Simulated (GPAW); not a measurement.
# A GW run on RbBr (Fm-3m) in GPAW, with inputs changed

What do changed inputs do to GW on RbBr (Fm-3m)?

Main program and level: GPAW 26.7.0; PBE and many-body steps on it, plane waves.

The database entry behind the starting cell differs from later determinations by our own check (about 0.5 % short), so it need not match the best structure at ambient conditions.

## (1) The structure

Symmetry: Fm-3m, No. 225, cubic system. Conventional cell: a = 6.854 Å, b = 6.854 Å, c = 6.854 Å, α = 90.00°, β = 90.00°, γ = 90.00°. Rb has 6 Br at 3.43 Å nearest. Nearest to Br lie 6 Rb at 3.43 Å. Farther neighbours and most contacts between anions are not listed.

Structure file:

```xyz
2
Lattice="0.0000 3.4270 3.4270 3.4270 0.0000 3.4270 3.4270 3.4270 0.0000" Properties=species:S:1:pos:R:3 pbc="T T T"
Rb    0.0000    0.0000    0.0000
Br    3.4270    3.4270    3.4270
```

The cell and positions come from the Crystallography Open Database and are kept as given unless a step says otherwise.

## (2) Base

This step: GPAW 26.7.0; G0W0 on PBE, plane waves, PAW.

Now the one-shot GW correction: screening in the RPA, then the self-energy of the levels asked for.

run.py

```python
import json
import numpy as np
from gpaw.mpi import world
from gpaw.response.g0w0 import G0W0

gw = G0W0('full.gpw',
    filename='gw',
    kpts=[0],
    bands=(6, 10),
    ecut=48,
    nbands=60,
    integrate_gamma='WS',
    ppa=True)
gw.calculate()
res = {mode: {k: v for k, v in r.items() if k != 'sigma_eskwn'}
       for mode, r in gw.all_results.items()}

if world.rank == 0:
    with open('result.json', 'w') as f:
        json.dump(res, f, default=lambda x: x.tolist())
```

Command:

```
$ mpirun -n 4 gpaw python run.py
```

Numbers of over 12 decimals in the logs are rounded to 6 here.

Output:

```text
Using integrator: PointIntegrator
FrequencyGridDescriptor(from 0.000+0.000j to 0.000+27.211j eV, 2 points)
Nonperiodic BCs:  [False False False]
Using integrator: PointIntegrator
FrequencyGridDescriptor(from 0.000+0.000j to 0.000+27.211j eV, 2 points)
Nonperiodic BCs:  [False False False]
  ___  _ _ _
 |   || | | |
 | | || | | |
 |__ ||_____|
 |___|

BZ k-points: Symmetries present (total): 48

  [... matrices ...]
64 k-points: 4 x 4 x 4 Monkhorst-Pack grid + [1/8,1/8,1/8]
8 k-points in the irreducible part of the Brillouin zone
       k-points in crystal coordinates                weights
   0:     0.00000000    0.00000000    0.00000000          1/64
   1:     0.25000000    0.25000000    0.00000000          6/64
   2:     0.25000000    0.25000000    0.25000000          8/64
   3:     0.50000000    0.25000000   -0.25000000          6/64
   4:     0.50000000    0.25000000    0.25000000         12/64
   5:     0.50000000    0.50000000    0.00000000          3/64
   6:     0.50000000    0.50000000    0.25000000         24/64
   7:     0.50000000    0.50000000    0.50000000          4/64

Distributing spins, k-points and bands (1 x 1 x 4) over 4 processes
Number of blocks: 1

Quasi particle states:
k-points (IBZ indices): [0]
Band range: (6, 10)
  [... matrices ...]
Computational parameters:
Plane wave cut-off: 48 eV
Number of bands: 60
Coulomb cutoff: None
Broadening: 0.1 eV

fxc modes: GW
Kernel: RPA
Using Godby-Needs plasmon-pole approximation:
  Fitting energy: i*E0, E0 = 1.000 Hartree
Summing all q:

Calculating screened Coulomb potential
No Coulomb truncation
FrequencyGridDescriptor(from 0.000+0.000j to 0.000+27.211j eV, 2 points)
Removing empty qpoint cache files...

Calculating chi0 body with:
    Ground state adapter containing:
    Number of spins: 1
    Number of kpoints: 64
    Number of irreducible kpoints: 8
    Number of completely occupied states: 8
    Number of partially occupied states: 8
    Occupied states memory: 1.6875 M / cpu

    Linear response parametrization:
    q_c: [0.0, 0.0, 0.0]
    Number of frequency points: 2
    Planewave cutoff: 48.0
    Number of bands: 60
    Number of planewaves: 59
    Broadening (eta): 1e-06
    comm.size: 4
    kncomm.size: 4
    blockcomm.size: 1

    Memory estimate of potentially large arrays:
        chi0_wGG: 0.106232 M / cpu
Integrating chi0 body.

Symmetries of q_c:
    Direct symmetries (Uq -> q): 48
    Indirect symmetries (TUq -> q): 0
In total 48 allowed symmetries.

  [... matrices ...]
8 groups of equivalent kpoints. 87.5% reduction.

Integral kind: response function
Integrating chi0 head and wings.

Symmetries of q_c:
    Direct symmetries (Uq -> q): 48
    Indirect symmetries (TUq -> q): 0
In total 48 allowed symmetries.

  [... matrices ...]
8 groups of equivalent kpoints. 87.5% reduction.

Integral kind: response function wings

Calculating chi0 body with:
    Ground state adapter containing:
    Number of spins: 1
    Number of kpoints: 64
    Number of irreducible kpoints: 8
    Number of completely occupied states: 8
    Number of partially occupied states: 8
    Occupied states memory: 1.6875 M / cpu

    Linear response parametrization:
[... the further q-points ...]

Results:
f:      Occupation numbers
eps:     KS-eigenvalues [eV]
vxc:     KS vxc [eV]
exx:     Exact exchange [eV]
sigma:   Self-energies [eV]
dsigma:  Self-energy derivatives
Z:       Renormalization factors
qp:      QP-energies [eV]

k-point 0 (0): (0.000, 0.000, 0.000)                GW
band       f     eps     vxc     exx   sigma  dsigma       Z      qp
                                                                   GW
   6   1.000  -0.082 -15.451 -19.335   2.116  -0.209   0.827  -1.545
   7   1.000  -0.082 -15.451 -19.335   2.116  -0.209   0.827  -1.545
   8   0.000   4.286  -7.670  -4.190  -2.718  -0.139   0.878   4.955
   9   0.000   7.203  -7.950  -3.803  -2.735  -0.143   0.875   8.437
```

It took 14 s on 4 MPI ranks of Intel Xeon Platinum 8375C at 2.90GHz (Ice Lake), shared host; peak memory 1.2 GiB; 57 s of CPU time.

Numbers from this step:

```yaml
g0w0_gap_on_the_points_computed: 6.500 eV
least_direct_g0w0_gap_on_the_computed_points: 6.500 eV
z_at_the_valence_top: 0.8269
z_at_the_conduction_bottom: 0.8776
starting_gap_on_the_mesh: 4.368 eV
k_of_the_valence_top: 0, 0, 0
k_of_the_conduction_bottom: 0, 0, 0
```

The gap on the mesh goes from 4.37 eV to 6.50 eV, a correction of +2.13 eV.

## (3) Fit frequency of the plasmon pole

Edit run.py of step 2 so:

```diff
@@ -9,6 +9,7 @@
     bands=(6, 10),
-    ecut=48,
-    nbands=60,
+    ecut=64,
+    nbands=93,
     integrate_gamma='WS',
-    ppa=True)
+    ppa=True,
+    E0=15.0)
 gw.calculate()
```

Command:

```
$ mpirun -n 4 gpaw python run.py
```

Output:

```text
Using integrator: PointIntegrator
FrequencyGridDescriptor(from 0.000+0.000j to 0.000+15.000j eV, 2 points)
Nonperiodic BCs:  [False False False]
Using integrator: PointIntegrator
FrequencyGridDescriptor(from 0.000+0.000j to 0.000+15.000j eV, 2 points)
Nonperiodic BCs:  [False False False]
  ___  _ _ _
 |   || | | |
 | | || | | |
 |__ ||_____|
 |___|

BZ k-points: Symmetries present (total): 48

  [... matrices ...]
64 k-points: 4 x 4 x 4 Monkhorst-Pack grid + [1/8,1/8,1/8]
8 k-points in the irreducible part of the Brillouin zone
       k-points in crystal coordinates                weights
   0:     0.00000000    0.00000000    0.00000000          1/64
   1:     0.25000000    0.25000000    0.00000000          6/64
   2:     0.25000000    0.25000000    0.25000000          8/64
[...]
6:     0.50000000    0.50000000    0.25000000         24/64
   7:     0.50000000    0.50000000    0.50000000          4/64

Distributing spins, k-points and bands (1 x 1 x 4) over 4 processes
Number of blocks: 1

Quasi particle states:
k-points (IBZ indices): [0]
Band range: (6, 10)
  [... matrices ...]
Computational parameters:
Plane wave cut-off: 64 eV
Number of bands: 93
Coulomb cutoff: None
Broadening: 0.1 eV

fxc modes: GW
Kernel: RPA
Using Godby-Needs plasmon-pole approximation:
  Fitting energy: i*E0, E0 = 0.551 Hartree
Summing all q:

Calculating screened Coulomb potential
No Coulomb truncation
FrequencyGridDescriptor(from 0.000+0.000j to 0.000+15.000j eV, 2 points)
Removing empty qpoint cache files...

Calculating chi0 body with:
    Ground state adapter containing:
    Number of spins: 1
    Number of kpoints: 64
    Number of irreducible kpoints: 8
    Number of completely occupied states: 8
    Number of partially occupied states: 8
    Occupied states memory: 1.6875 M / cpu

    Linear response parametrization:
    q_c: [0.0, 0.0, 0.0]
    Number of frequency points: 2
    Planewave cutoff: 64.0
    Number of bands: 93
    Number of planewaves: 89
    Broadening (eta): 1e-06
    comm.size: 4
    kncomm.size: 4
    blockcomm.size: 1

    Memory estimate of potentially large arrays:
        chi0_wGG: 0.241730 M / cpu
Integrating chi0 body.

Symmetries of q_c:
    Direct symmetries (Uq -> q): 48
    Indirect symmetries (TUq -> q): 0
In total 48 allowed symmetries.

  [... matrices ...]
8 groups of equivalent kpoints. 87.5% reduction.

Integral kind: response function
Integrating chi0 head and wings.

Symmetries of q_c:
    Direct symmetries (Uq -> q): 48
    Indirect symmetries (TUq -> q): 0
In total 48 allowed symmetries.

  [... matrices ...]
8 groups of equivalent kpoints. 87.5% reduction.

Integral kind: response function wings

Calculating chi0 body with:
    Ground state adapter containing:
    Number of spins: 1
    Number of kpoints: 64
    Number of irreducible kpoints: 8
    Number of completely occupied states: 8
    Number of partially occupied states: 8
    Occupied states memory: 1.6875 M / cpu

    Linear response parametrization:
    q_c: [0.25, 0.25, 0.0]
[... the further q-points ...]

Results:
f:      Occupation numbers
eps:     KS-eigenvalues [eV]
vxc:     KS vxc [eV]
exx:     Exact exchange [eV]
sigma:   Self-energies [eV]
dsigma:  Self-energy derivatives
Z:       Renormalization factors
qp:      QP-energies [eV]

k-point 0 (0): (0.000, 0.000, 0.000)                GW
band       f     eps     vxc     exx   sigma  dsigma       Z      qp
                                                                   GW
   6   1.000  -0.082 -15.451 -19.335   1.967  -0.224   0.817  -1.649
   7   1.000  -0.082 -15.451 -19.335   1.967  -0.224   0.817  -1.649
   8   0.000   4.286  -7.670  -4.190  -2.725  -0.153   0.867   4.941
   9   0.000   7.203  -7.950  -3.803  -2.790  -0.158   0.864   8.374
```

Run time: 18 s. Hardware: 4 MPI ranks; peak memory 1.1 GiB.

Numbers from this step:

```
G0W0 gap on the points computed              : 6.590 eV
least direct G0W0 gap on the computed points : 6.590 eV
Z at the valence top                         : 0.8167
Z at the conduction bottom                   : 0.8675
starting gap on the mesh                     : 4.368 eV
k of the valence top                         : 0, 0, 0
k of the conduction bottom                   : 0, 0, 0
```

Against G0W0 in GPAW (4×4×4 mesh, 60 bands, screening to 48 eV, Godby-Needs plasmon pole), the gap moves by +0.090 eV.

## (4) Unknown treatment of q = 0

Edit run.py of step 3 so:

```diff
@@ -11,5 +11,4 @@
     nbands=93,
-    integrate_gamma='WS',
-    ppa=True,
-    E0=15.0)
+    integrate_gamma='analytic',
+    ppa=True)
 gw.calculate()
```

Command:

```
$ mpirun -n 4 gpaw python run.py
```

Output:

```text

--- the script ended with ---
KeyError: 'analytic'
```

It took 12 s on 4 MPI ranks; peak memory 0.5 GiB.

The run stopped with an error after 12 s.

The fault put into this input: unknown treatment of q = 0.

## (5) Side by side

Times are wall times on 4 MPI ranks of Intel Xeon Platinum 8375C at 2.90GHz (Ice Lake), shared host, good to a factor of about two.

```tsv
run	mesh	bands	screening cutoff (eV)	DFT gap (eV)	gap on the mesh (eV)	direct (eV)	time
base	4×4×4	60	48	4.368	6.500	6.500	14 s
fit frequency of the plasmon pole	4×4×4	93	64	4.368	6.590	6.590	18 s
```

## (6) Outcome

```
base                              : 6.500 eV
fit frequency of the plasmon pole : 6.590 eV
known limits                      : not at the basis limit; no spin-orbit coupling
```

What this shows: Fit frequency of the plasmon pole: +0.090 eV against base (keys changed: ecut_chi, nbands and E0; the shift is their joint effect). Bands and cutoff are finite, so the gap is not at the basis limit. The miss can reach some tenths of an eV and take either sign; the mesh is an error of its own. These stock PAW sets were not made for GW; the filled d or f shell of Br lies in the frozen core, which bears on start and correction. In the G0W0 runs levels were corrected at 1 k point alone, so a gap called «on the mesh» is the least over those, and an edge elsewhere would be missed. The many-body steps are scalar-relativistic: spin-orbit coupling is not in them.

[Paths, hosts, dates, memory and timing lines, banners, echoed tables and standing remarks are left out of the program output.]

[Logs are printed without paths, hosts, clocks, repeated set-up lines and the standing remarks that a program may print on its own settings, such as how far it seeks lower states.]

[Runs of the session that timed out or met a known fault of the program may be left out.]

[Hosts, paths, dates, database ids (printed as entryN), source tags and the programs' standing remarks are cut or masked in the printed files.]
